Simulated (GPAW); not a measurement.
# YCoC (P4_2/mmc): the Co K absorption edge, part 2 of 3

Aim: the near-edge shape at the Co K edge of YCoC (P4_2/mmc), and what the core hole does to it.

GPAW 26.7.0; X-ray absorption from dipole matrix elements to empty bands, plane-wave PAW LDA.

So far. Step 2 (Ground state of the crystal): The mesh shows no gap, so the system is treated as a metal and the core electron is put at the Fermi level (neutral cell). Step 3 (Spectrum without a core hole, Co atom 3): Main maxima below 30 eV (height): 2.4 eV (0.65) and 11.0 eV (2.18). A K edge sees empty p states, which here mix into the lowest empty bands, so that weight starts at the zero.

## (5) Spectrum with XCH, Co atom 3

The holes are 7.3 Å apart. In GPAW the data set carries the hole's charge, so charge=0 means a charged cell and charge=-1 a neutral one. The excited electron is kept in the cell, where it fills the lowest empty states and screens the hole. After the field has converged, empty bands are computed with the density fixed and the dipole matrix elements are summed.

Contents of xas.py:

```python
import numpy as np
from ase import Atoms
from ase.parallel import parprint, paropen
from gpaw import GPAW, PW, FermiDirac, Mixer, MixerDif, setup_paths
from gpaw.test import gen
setup_paths.insert(0, '.')
gen('Co', name='fch1s', xcname='LDA', corehole=(1, 0, 1), write_xml=True)
from gpaw.mpi import world
world.barrier()

atoms = Atoms('Y8Co8C8',
    cell=[[0, 7.254276, 0],
     [-7.254276, 0, 0],
     [3.627138, 3.627138, 6.91468143]],
    scaled_positions=[[0.875, 0.125, 0.25],
     [0.875, 0.625, 0.25],
     [0.375, 0.125, 0.25],
     [0.375, 0.625, 0.25],
     [0.625, 0.375, 0.75],
     [0.625, 0.875, 0.75],
     [0.125, 0.375, 0.75],
     [0.125, 0.875, 0.75],
     [0, 0, 0.5],
     [0, 0.5, 0.5],
     [0.5, 0, 0.5],
     [0.5, 0.5, 0.5],
     [0.25, 0.75, 0],
     [0.25, 0.25, 0],
     [0.75, 0.75, 0],
     [0.75, 0.25, 0],
     [0.25, 0, 0],
     [0.25, 0.5, 0],
     [0.75, 0, 0],
     [0.75, 0.5, 0],
     [0.75, 0, 0.5],
     [0.75, 0.5, 0.5],
     [0.25, 0, 0.5],
     [0.25, 0.5, 0.5]],
    magmoms=[0.0, 0.0, 0.0, 0.0, 0.0, 0.0, 0.0, 0.0, 3.0, 3.0, 3.0, 3.0, 3.0, 3.0, 3.0, 3.0, 0.0, 0.0, 0.0, 0.0, 0.0, 0.0, 0.0, 0.0],
    pbc=True)
atoms.calc = calc = GPAW(legacy_gpaw=True, mode=PW(430, force_complex_dtype=True), xc='LDA', setups={8: 'fch1s'},
    kpts={'size': (3, 3, 3), 'gamma': True}, occupations=FermiDirac(0.1),
    charge=-1, mixer=MixerDif(0.05, 8, 50), maxiter=150,
    convergence={'density': 0.0001, 'eigenstates': 1e-6}, txt='scf.txt')
energy = atoms.get_potential_energy() + calc.get_reference_energy()
ef = calc.get_fermi_level()
out = dict(energy=energy, fermi=ef, forces=atoms.get_forces().tolist(), magmoms=atoms.get_magnetic_moments().tolist())
parprint(f'all-electron energy {energy:.4f} eV, Fermi level {ef:.4f} eV')
ev = np.array([[calc.get_eigenvalues(k, s) for k in range(len(calc.get_ibz_k_points()))] for s in range(calc.get_number_of_spins())])
out['homo'], out['lumo'], out['counts'] = ev[ev < ef].max(), ev[ev > ef].min(), sorted(set((ev < ef).sum((0, 2)).tolist()))
out['filled'] = (ev[:, 0] < ef).sum(1).tolist()

from ase.units import Ha
from gpaw.xas import dipole_matrix_elements
nb = int(calc.get_number_of_electrons() / 2) + 299
top, nb = nb, nb + 8 + nb // 12
nscf = calc.fixed_density(kpts={'size': (3, 3, 3), 'gamma': True}, nbands=nb,
    convergence={'bands': top, 'eigenstates': 5e-3}, maxiter=60, txt='nscf.txt')
cell = atoms.cell.array
ops = [cell.T @ U.T @ np.linalg.inv(cell.T) for U in nscf.wfs.kd.symmetry.op_scc]
E = np.arange(-6, 34, 0.1)
fwhm = np.interp(E, [4, 25], [1.33, 3.5])
Y, X, zero, highest = 0, 0, 1e9, 1e9
for spin in range(nscf.get_number_of_spins()):
    wfs = nscf.wfs
    mine = wfs.bd.get_slice()  # this rank's bands
    A = dipole_matrix_elements(wfs.setups[8])
    eps = np.zeros((wfs.kd.nibzkpts, nb))
    d = np.zeros((3, A.shape[1], wfs.kd.nibzkpts, nb), complex)
    for kpt in wfs.kpt_u:
        if kpt.s == spin and 8 in kpt.P_ani:
            eps[kpt.k, mine] = kpt.eps_n * Ha
            d[:, :, kpt.k, mine] = (kpt.weight * wfs.nspins / 2) ** 0.5 * np.inner(A, kpt.P_ani[8])
    world.sum(eps)
    world.sum(d)
    T = np.einsum('amkn,bmkn->abkn', d, d.conj()).real
    T = sum(np.einsum('ai,ijkn,bj->abkn', R, T, R) for R in ops) / len(ops)
    empty = eps > ef
    zero, highest = min(zero, eps[empty].min()), min(highest, eps[:, top - 1].min())
    lines = [(eps, T, empty)] if spin == 0 else lines + [(eps, T, empty)]
for eps, T, empty in lines:
    f = np.einsum('aakn->akn', T).reshape(3, -1)
    x = eps.ravel() - zero
    w = np.interp(x, E, fwhm) / 2.35482
    g = np.exp(-0.5 * ((E[:, None] - x) / w) ** 2) / (w * (2 * np.pi) ** 0.5)
    Y = Y + (f * empty.ravel()) @ g.T
    X = X + (f * ~empty.ravel()) @ g.T
out.update(E=E.round(2).tolist(), xas=Y.tolist(), xes=X.tolist(), zero=zero, valid=highest - zero, nk=len(eps), nb=nb)
for i in range(0, len(E), 10):
    parprint(f'{E[i]:7.2f}', *(f'{v:10.3e}' for v in Y[:, i]))
import json
with paropen('out.json', 'w') as f:
    json.dump(out, f)
```

The run is started by

```console
$ OMP_NUM_THREADS=1 mpirun -n 4 gpaw python xas.py
```

Numbers of over 12 decimals in the logs are rounded to 6 here.

Output:

```text
Input parameters:
  charge: -1
  convergence: {density: 0.0001,
                eigenstates: 1e-06}
  kpts: {gamma: True,
         size: (3, 3, 3)}
  maxiter: 150
  mixer: {backend: pulay,
          beta: 0.05,
          method: difference,
          nmaxold: 8,
          weight: 50}
  mode: {ecut: 430.0,
         force_complex_dtype: True,
         name: pw}
  occupations: {fixmagmom: False,
                name: fermi-dirac,
                width: 0.1}
  setups: {8: fch1s}

Initialize ...

[... PAW data sets ...]

Reference energy: -1039027.352881  # eV

Spin-polarized calculation.
Initial magnetic moment: 24.000000

[... convergence settings ...]
Symmetries present (total): 2
  [... symmetry matrices ...]

27 k-points: 3 x 3 x 3 Monkhorst-Pack grid
14 k-points in the irreducible part of the Brillouin zone
       k-points in crystal coordinates                weights
   0:     0.00000000    0.00000000    0.00000000          1/27
   1:     0.00000000    0.00000000    0.33333333          2/27
   2:     0.00000000    0.33333333   -0.33333333          2/27
   3:     0.00000000    0.33333333    0.00000000          2/27
   4:     0.00000000    0.33333333    0.33333333          2/27
   5:     0.33333333   -0.33333333   -0.33333333          2/27
   6:     0.33333333   -0.33333333    0.00000000          2/27
   7:     0.33333333   -0.33333333    0.33333333          2/27
   8:     0.33333333    0.00000000   -0.33333333          2/27
   9:     0.33333333    0.00000000    0.00000000          2/27
          ...
  13:     0.33333333    0.33333333    0.33333333          2/27

Wave functions: Plane wave expansion
  Cutoff energy: 430.000 eV
  Number of coefficients (min, max): 7340, 7415
  Pulay-stress correction: 0.000000 eV/Ang^3 (de/decut=0.000000)
  Using FFTW library
  Wavefunction extrapolation:
    Improved wavefunction reuse through dual PAW basis

Occupation numbers: Fermi-Dirac:
  width: 0.1000  # eV

Eigensolver
   Davidson(niter=2)

Densities:
  Coarse grid: 35*35*42 grid
  Fine grid: 70*70*84 grid
  Total Charge: 0.000000

Density mixing:
  Method: difference
  Backend: pulay
  Linear mixing parameter: 0.05
  old densities: 8
  Width of damping distribution: 1.1
  Damping of long wavelength oscillations: 50

[... Hamiltonian set-up ...]
Number of atoms: 24
Number of atomic orbitals: 208
Number of bands in calculation: 135
Number of valence electrons: 193
Bands to converge: occupied

... initialized

Initializing position-dependent things.

Density initialized from atomic densities
Creating initial wave functions:
  135 bands from LCAO basis set

               Y        Y

             Y      C Y      C
                   Co       Co
               Y C      Y C
                Co       Co
             Y        Y
          Co  C    Co  C

       Co   C   Co   C

Atomic positions and initial magnetic moments

Positions:
   0 Y      0.000000    7.254276    1.728670    ( 0.0000,  0.0000,  0.0000)
   1 Y     -3.627138    7.254276    1.728670    ( 0.0000,  0.0000,  0.0000)
   2 Y      0.000000    3.627138    1.728670    ( 0.0000,  0.0000,  0.0000)
   3 Y     -3.627138    3.627138    1.728670    ( 0.0000,  0.0000,  0.0000)
   4 Y      0.000000    7.254276    5.186011    ( 0.0000,  0.0000,  0.0000)
   5 Y     -3.627138    7.254276    5.186011    ( 0.0000,  0.0000,  0.0000)
   6 Y      0.000000    3.627138    5.186011    ( 0.0000,  0.0000,  0.0000)
[...]
21 C     -1.813569    7.254276    3.457341    ( 0.0000,  0.0000,  0.0000)
  22 C      1.813569    3.627138    3.457341    ( 0.0000,  0.0000,  0.0000)
  23 C     -1.813569    3.627138    3.457341    ( 0.0000,  0.0000,  0.0000)

Unit cell:
           periodic     x           y           z      points  spacing
  1. axis:    yes    0.000000    7.254276    0.000000    35     0.1835
  2. axis:    yes   -7.254276    0.000000    0.000000    35     0.1835
[...]
4 Y  ( 0.000000,  0.000000, -0.000323)
   5 Y  ( 0.000000,  0.000000, -0.000323)
   6 Y  ( 0.000000,  0.000000, -0.000323)
   7 Y  ( 0.000000,  0.000000, -0.000323)
   8 Co ( 0.000000,  0.000000, -0.015306)
   9 Co ( 0.000000,  0.000000,  0.014498)
  10 Co ( 0.000000,  0.000000,  0.019484)
  11 Co ( 0.000000,  0.000000,  0.002959)
  12 Co ( 0.000000,  0.000000, -0.015006)
  13 Co ( 0.000000,  0.000000,  0.040782)
  14 Co ( 0.000000,  0.000000,  0.040782)
  15 Co ( 0.000000,  0.000000, -0.015006)
  16 C  ( 0.000000,  0.000000, -0.000171)
  17 C  ( 0.000000,  0.000000, -0.000171)
  18 C  ( 0.000000,  0.000000, -0.000171)
  19 C  ( 0.000000,  0.000000, -0.000171)
  20 C  ( 0.000000,  0.000000,  0.000484)
  21 C  ( 0.000000,  0.000000, -0.000062)
  22 C  ( 0.000000,  0.000000,  0.000484)
  23 C  ( 0.000000,  0.000000, -0.000062)

Energy contributions relative to reference atoms: (reference = -1039027.352881)

Kinetic:       +161.576288
Potential:     -158.855664
External:        +0.000000
XC:            -251.029937
Entropy (-ST):   -0.482641
Local:           +0.149884
SIC:             +0.000000
--------------------------
Free energy:   -248.642071
Extrapolated:  -248.400750

Spin contamination: 13.422274 electrons
Showing only first 2 kpts
                      Up                     Down
 Kpt  Band  Eigenvalues  Occupancy  Eigenvalues  Occupancy
  0    94      7.43427    0.96308      7.44853    0.95766
  0    95      7.51375    0.92177      7.53517    0.90486
  0    96      7.82137    0.35215      7.81615    0.36415
  0    97      7.88869    0.21707      7.88839    0.21757

  1    94      7.48724    0.93887      7.49727    0.93285
  1    95      7.54613    0.89499      7.56299    0.87805
  1    96      7.72964    0.57632      7.72559    0.58617
  1    97      7.76965    0.47691      7.76978    0.47659

Fermi level: 7.76041

No gap
No difference between direct/indirect transitions

Forces in eV/Ang:
  0 Y    -0.05913   -0.07718   -0.09577
  1 Y     0.05912   -0.07718   -0.09577
  2 Y    -0.05913    0.07719   -0.09577
  3 Y     0.05912    0.07719   -0.09577
  4 Y    -0.05912   -0.07719    0.09577
  5 Y     0.05913   -0.07719    0.09577
  6 Y    -0.05912    0.07718    0.09577
[...]
21 C     0.00000    0.03965    0.00004
 22 C    -0.00000    0.73395   -0.00004
 23 C    -0.00000   -0.03965   -0.00004
Scalar-relativistic atomic LDA calculation for Co (Cobalt, Z=27)
Core hole in 1s state (1s occupation: 1.0)
600 radial gridpoints.
|------------------------------------------------|
|------------------------------------------------|
[... the atom generator's iteration count ...]

Energy contributions:
-------------------------
Kinetic:    +1117.527765
XC:           -49.533280
Potential:  -2174.368641
-------------------------
Total:      -1106.374157

state      eigenvalue         ekin         rmax
-----------------------------------------------
1s^1.0 :  -290.074414   367.184648        0.037
2s^2.0 :   -35.766375    70.465480        0.209
2p^6.0 :   -31.568416    70.010072        0.166
3s^2.0 :    -4.531985    15.727089        0.647
3p^6.0 :    -3.199134    14.176885        0.646
3d^7.0 :    -0.908936     9.869605        0.615
4s^2.0 :    -0.553139     1.874503        2.055
4p^0.0 :    -0.331654     1.233177        2.485
-----------------------------------------------
(units: Bohr and Hartree)

Generating PAW setup
Kinetic energy of the core from tauc = 1052.724271
Cutoffs:
rc(s)=1.900
rc(p)=2.000
rc(d)=1.900
rc(vbar)=1.710
rc(comp)=1.900
rc(nct)=2.000

Kinetic energy of the core states: 1044.691527
Charge: 1.0
Core electrons: 17.0
Valence electrons: 9.0
Pseudo-core charge: 0.800532
Shape function alpha=2.770
Pseudo-electron charge 4.516357
state    eigenvalue         norm
--------------------------------
4s(2) :    -0.553139     1.014595
*s    :     0.446861
4p(0) :    -0.331654     0.998497
*p    :     0.668346
3d(7) :    -0.908936     0.240948
*d    :     0.091064
--------------------------------

Diagonalizing with gridspacing h=0.050

state   all-electron     PAW
-------------------------------
4s:      -0.553139    -0.553334
4p:      -0.331654    -0.331796
3d:      -0.908936    -0.909580
*f:                   -0.020264
-------------------------------
all-electron energy -1039275.7536 eV, Fermi level 7.7604 eV
  -6.00  7.489e-33  3.823e-34  1.081e-33
  -5.00  2.606e-25  1.237e-26  5.007e-26
  -4.00  3.994e-19  1.782e-20  1.039e-19
  -3.00  2.716e-14  1.175e-15  9.733e-15
  -2.00  8.334e-11  3.807e-12  4.149e-11
  -1.00  1.220e-08  7.123e-10  8.172e-09
  -0.00  1.103e-07  9.812e-09  7.899e-08
[...]
31.00  6.974e-07  7.549e-07  6.203e-07
  32.00  6.170e-07  7.697e-07  6.470e-07
  33.00  5.040e-07  7.701e-07  6.204e-07
[key lines of the parts left out:]
Converged after 28 iterations.
Dipole moment: (0.000000, -0.000000, -0.000000) |e|*Ang
```

Run time: 34 min. Hardware: 4 MPI ranks of Arm Neoverse V1, shared host; peak memory 1.5 GiB.

The Co K spectrum, Co atom 3, excited-electron core hole (neutral cell) (energy from the lowest empty level; intensity scaled to a mean of 1 over the first 20 eV; polarised curves are means over the symmetry-equivalent atoms):

```tsv
E (eV)	isotropic	ε ⊥ c	ε ∥ c
-2.0	0.00	0.00	0.00
-1.0	0.02	0.02	0.03
0.0	0.22	0.20	0.27
1.0	0.39	0.37	0.43
2.0	0.64	0.45	1.03
3.0	0.59	0.53	0.71
4.0	0.39	0.39	0.37
5.0	0.35	0.35	0.36
6.0	0.37	0.31	0.49
7.0	0.44	0.29	0.74
8.0	0.70	0.53	1.05
9.0	1.14	1.04	1.35
10.0	1.88	1.71	2.22
11.0	2.19	1.88	2.81
12.0	1.64	1.14	2.62
13.0	1.19	0.72	2.15
14.0	1.08	0.78	1.68
15.0	1.06	0.94	1.29
16.0	1.04	1.04	1.03
17.0	1.10	1.17	0.96
18.0	1.33	1.49	0.99
19.0	1.55	1.81	1.05
20.0	1.59	1.83	1.11
21.0	1.50	1.65	1.20
22.0	1.47	1.56	1.29
23.0	1.53	1.62	1.35
24.0	1.59	1.68	1.40
25.0	1.59	1.66	1.46
26.0	1.58	1.59	1.54
27.0	1.61	1.60	1.64
28.0	1.75	1.76	1.75
29.0	1.98	2.05	1.84
30.0	2.20	2.33	1.94
31.0	2.32	2.44	2.08
32.0	2.27	2.33	2.17
```

Main maxima below 30 eV (height): 2.1 eV (0.64), 10.8 eV (2.22) and 19.7 eV (1.60). 

The total-energy difference is 7688.65 eV.

## (6) Cell without a hole, the energy reference

The cell and mesh change for the next run, so it gets a reference energy of its own.

Contents of scf.py:

```python
import numpy as np
from ase import Atoms
from ase.parallel import parprint, paropen
from gpaw import GPAW, PW, FermiDirac, Mixer, MixerDif, setup_paths
from gpaw.test import gen
setup_paths.insert(0, '.')
gen('Co', name='nch1s', xcname='LDA', corehole=(1, 0, 0), write_xml=True)
from gpaw.mpi import world
world.barrier()

atoms = Atoms('Y2Co2C2',
    cell=[[3.627138, 0, 0],
     [0, 3.627138, 0],
     [0, 0, 6.91468143]],
    scaled_positions=[[0, 0, 0.25],
     [0, 0, 0.75],
     [0.5, 0.5, 0.5],
     [0.5, 0.5, 0],
     [0, 0.5, 0],
     [0.5, 0, 0.5]],
    magmoms=[0.0, 0.0, 3.0, 3.0, 0.0, 0.0],
    pbc=True)
atoms.calc = calc = GPAW(legacy_gpaw=True, mode=PW(430, force_complex_dtype=True), xc='LDA', setups={2: 'nch1s'},
    kpts={'size': (5, 5, 3), 'gamma': True}, occupations=FermiDirac(0.1),
    charge=0, mixer=MixerDif(0.05, 8, 50), maxiter=150,
    convergence={'density': 0.0001, 'eigenstates': 1e-6}, txt='scf.txt')
energy = atoms.get_potential_energy() + calc.get_reference_energy()
ef = calc.get_fermi_level()
out = dict(energy=energy, fermi=ef, forces=atoms.get_forces().tolist(), magmoms=atoms.get_magnetic_moments().tolist())
parprint(f'all-electron energy {energy:.4f} eV, Fermi level {ef:.4f} eV')
ev = np.array([[calc.get_eigenvalues(k, s) for k in range(len(calc.get_ibz_k_points()))] for s in range(calc.get_number_of_spins())])
out['homo'], out['lumo'], out['counts'] = ev[ev < ef].max(), ev[ev > ef].min(), sorted(set((ev < ef).sum((0, 2)).tolist()))
out['filled'] = (ev[:, 0] < ef).sum(1).tolist()
import json
with paropen('out.json', 'w') as f:
    json.dump(out, f)
```

The run is started by

```console
$ OMP_NUM_THREADS=1 mpirun -n 4 gpaw python scf.py
```

Output:

```text
Input parameters:
  convergence: {density: 0.0001,
                eigenstates: 1e-06}
  kpts: {gamma: True,
         size: (5, 5, 3)}
  maxiter: 150
  mixer: {backend: pulay,
          beta: 0.05,
          method: difference,
          nmaxold: 8,
          weight: 50}
  mode: {ecut: 430.0,
         force_complex_dtype: True,
         name: pw}
  occupations: {fixmagmom: False,
                name: fermi-dirac,
[...]
*s    :     0.791543
4p(0) :    -0.050964     0.994237
*p    :     0.949036
3d(7) :    -0.310948     0.336991
*d    :     0.689052
--------------------------------

Diagonalizing with gridspacing h=0.050

state   all-electron     PAW
-------------------------------
4s:      -0.208457    -0.208580
4p:      -0.050964    -0.050994
3d:      -0.310948    -0.311607
*f:                    0.071191
-------------------------------
all-electron energy -261741.0298 eV, Fermi level 7.7691 eV
[key lines of the parts left out:]
Converged after 26 iterations.
Dipole moment: (0.000000, 0.000000, -0.000000) |e|*Ang
Free energy:    -51.199897
Fermi level: 7.76908
```

Elapsed: 33 s, on 4 MPI ranks; peak memory 0.26 GiB.

[end of part 2 of 3]

[Banner, clock and machine lines of the logs are left out without a mark of their own.]

[Logs are printed without paths, hosts, clocks, repeated set-up lines and the standing remarks that a program may print on its own settings, such as how far it seeks lower states.]

[Hosts, paths, dates, database ids (printed as entryN), source tags and the programs' standing remarks are cut or masked in the printed files.]

[Lists of maxima count a maximum above −3 eV only where it reaches 4 % of the highest in the window and stands out from its surroundings by 2 % of it (1.5 % where it reaches 55 %); shoulders and weaker maxima are passed over, and of the rest the first, up to two pre-edge ones and the few strongest are named.]
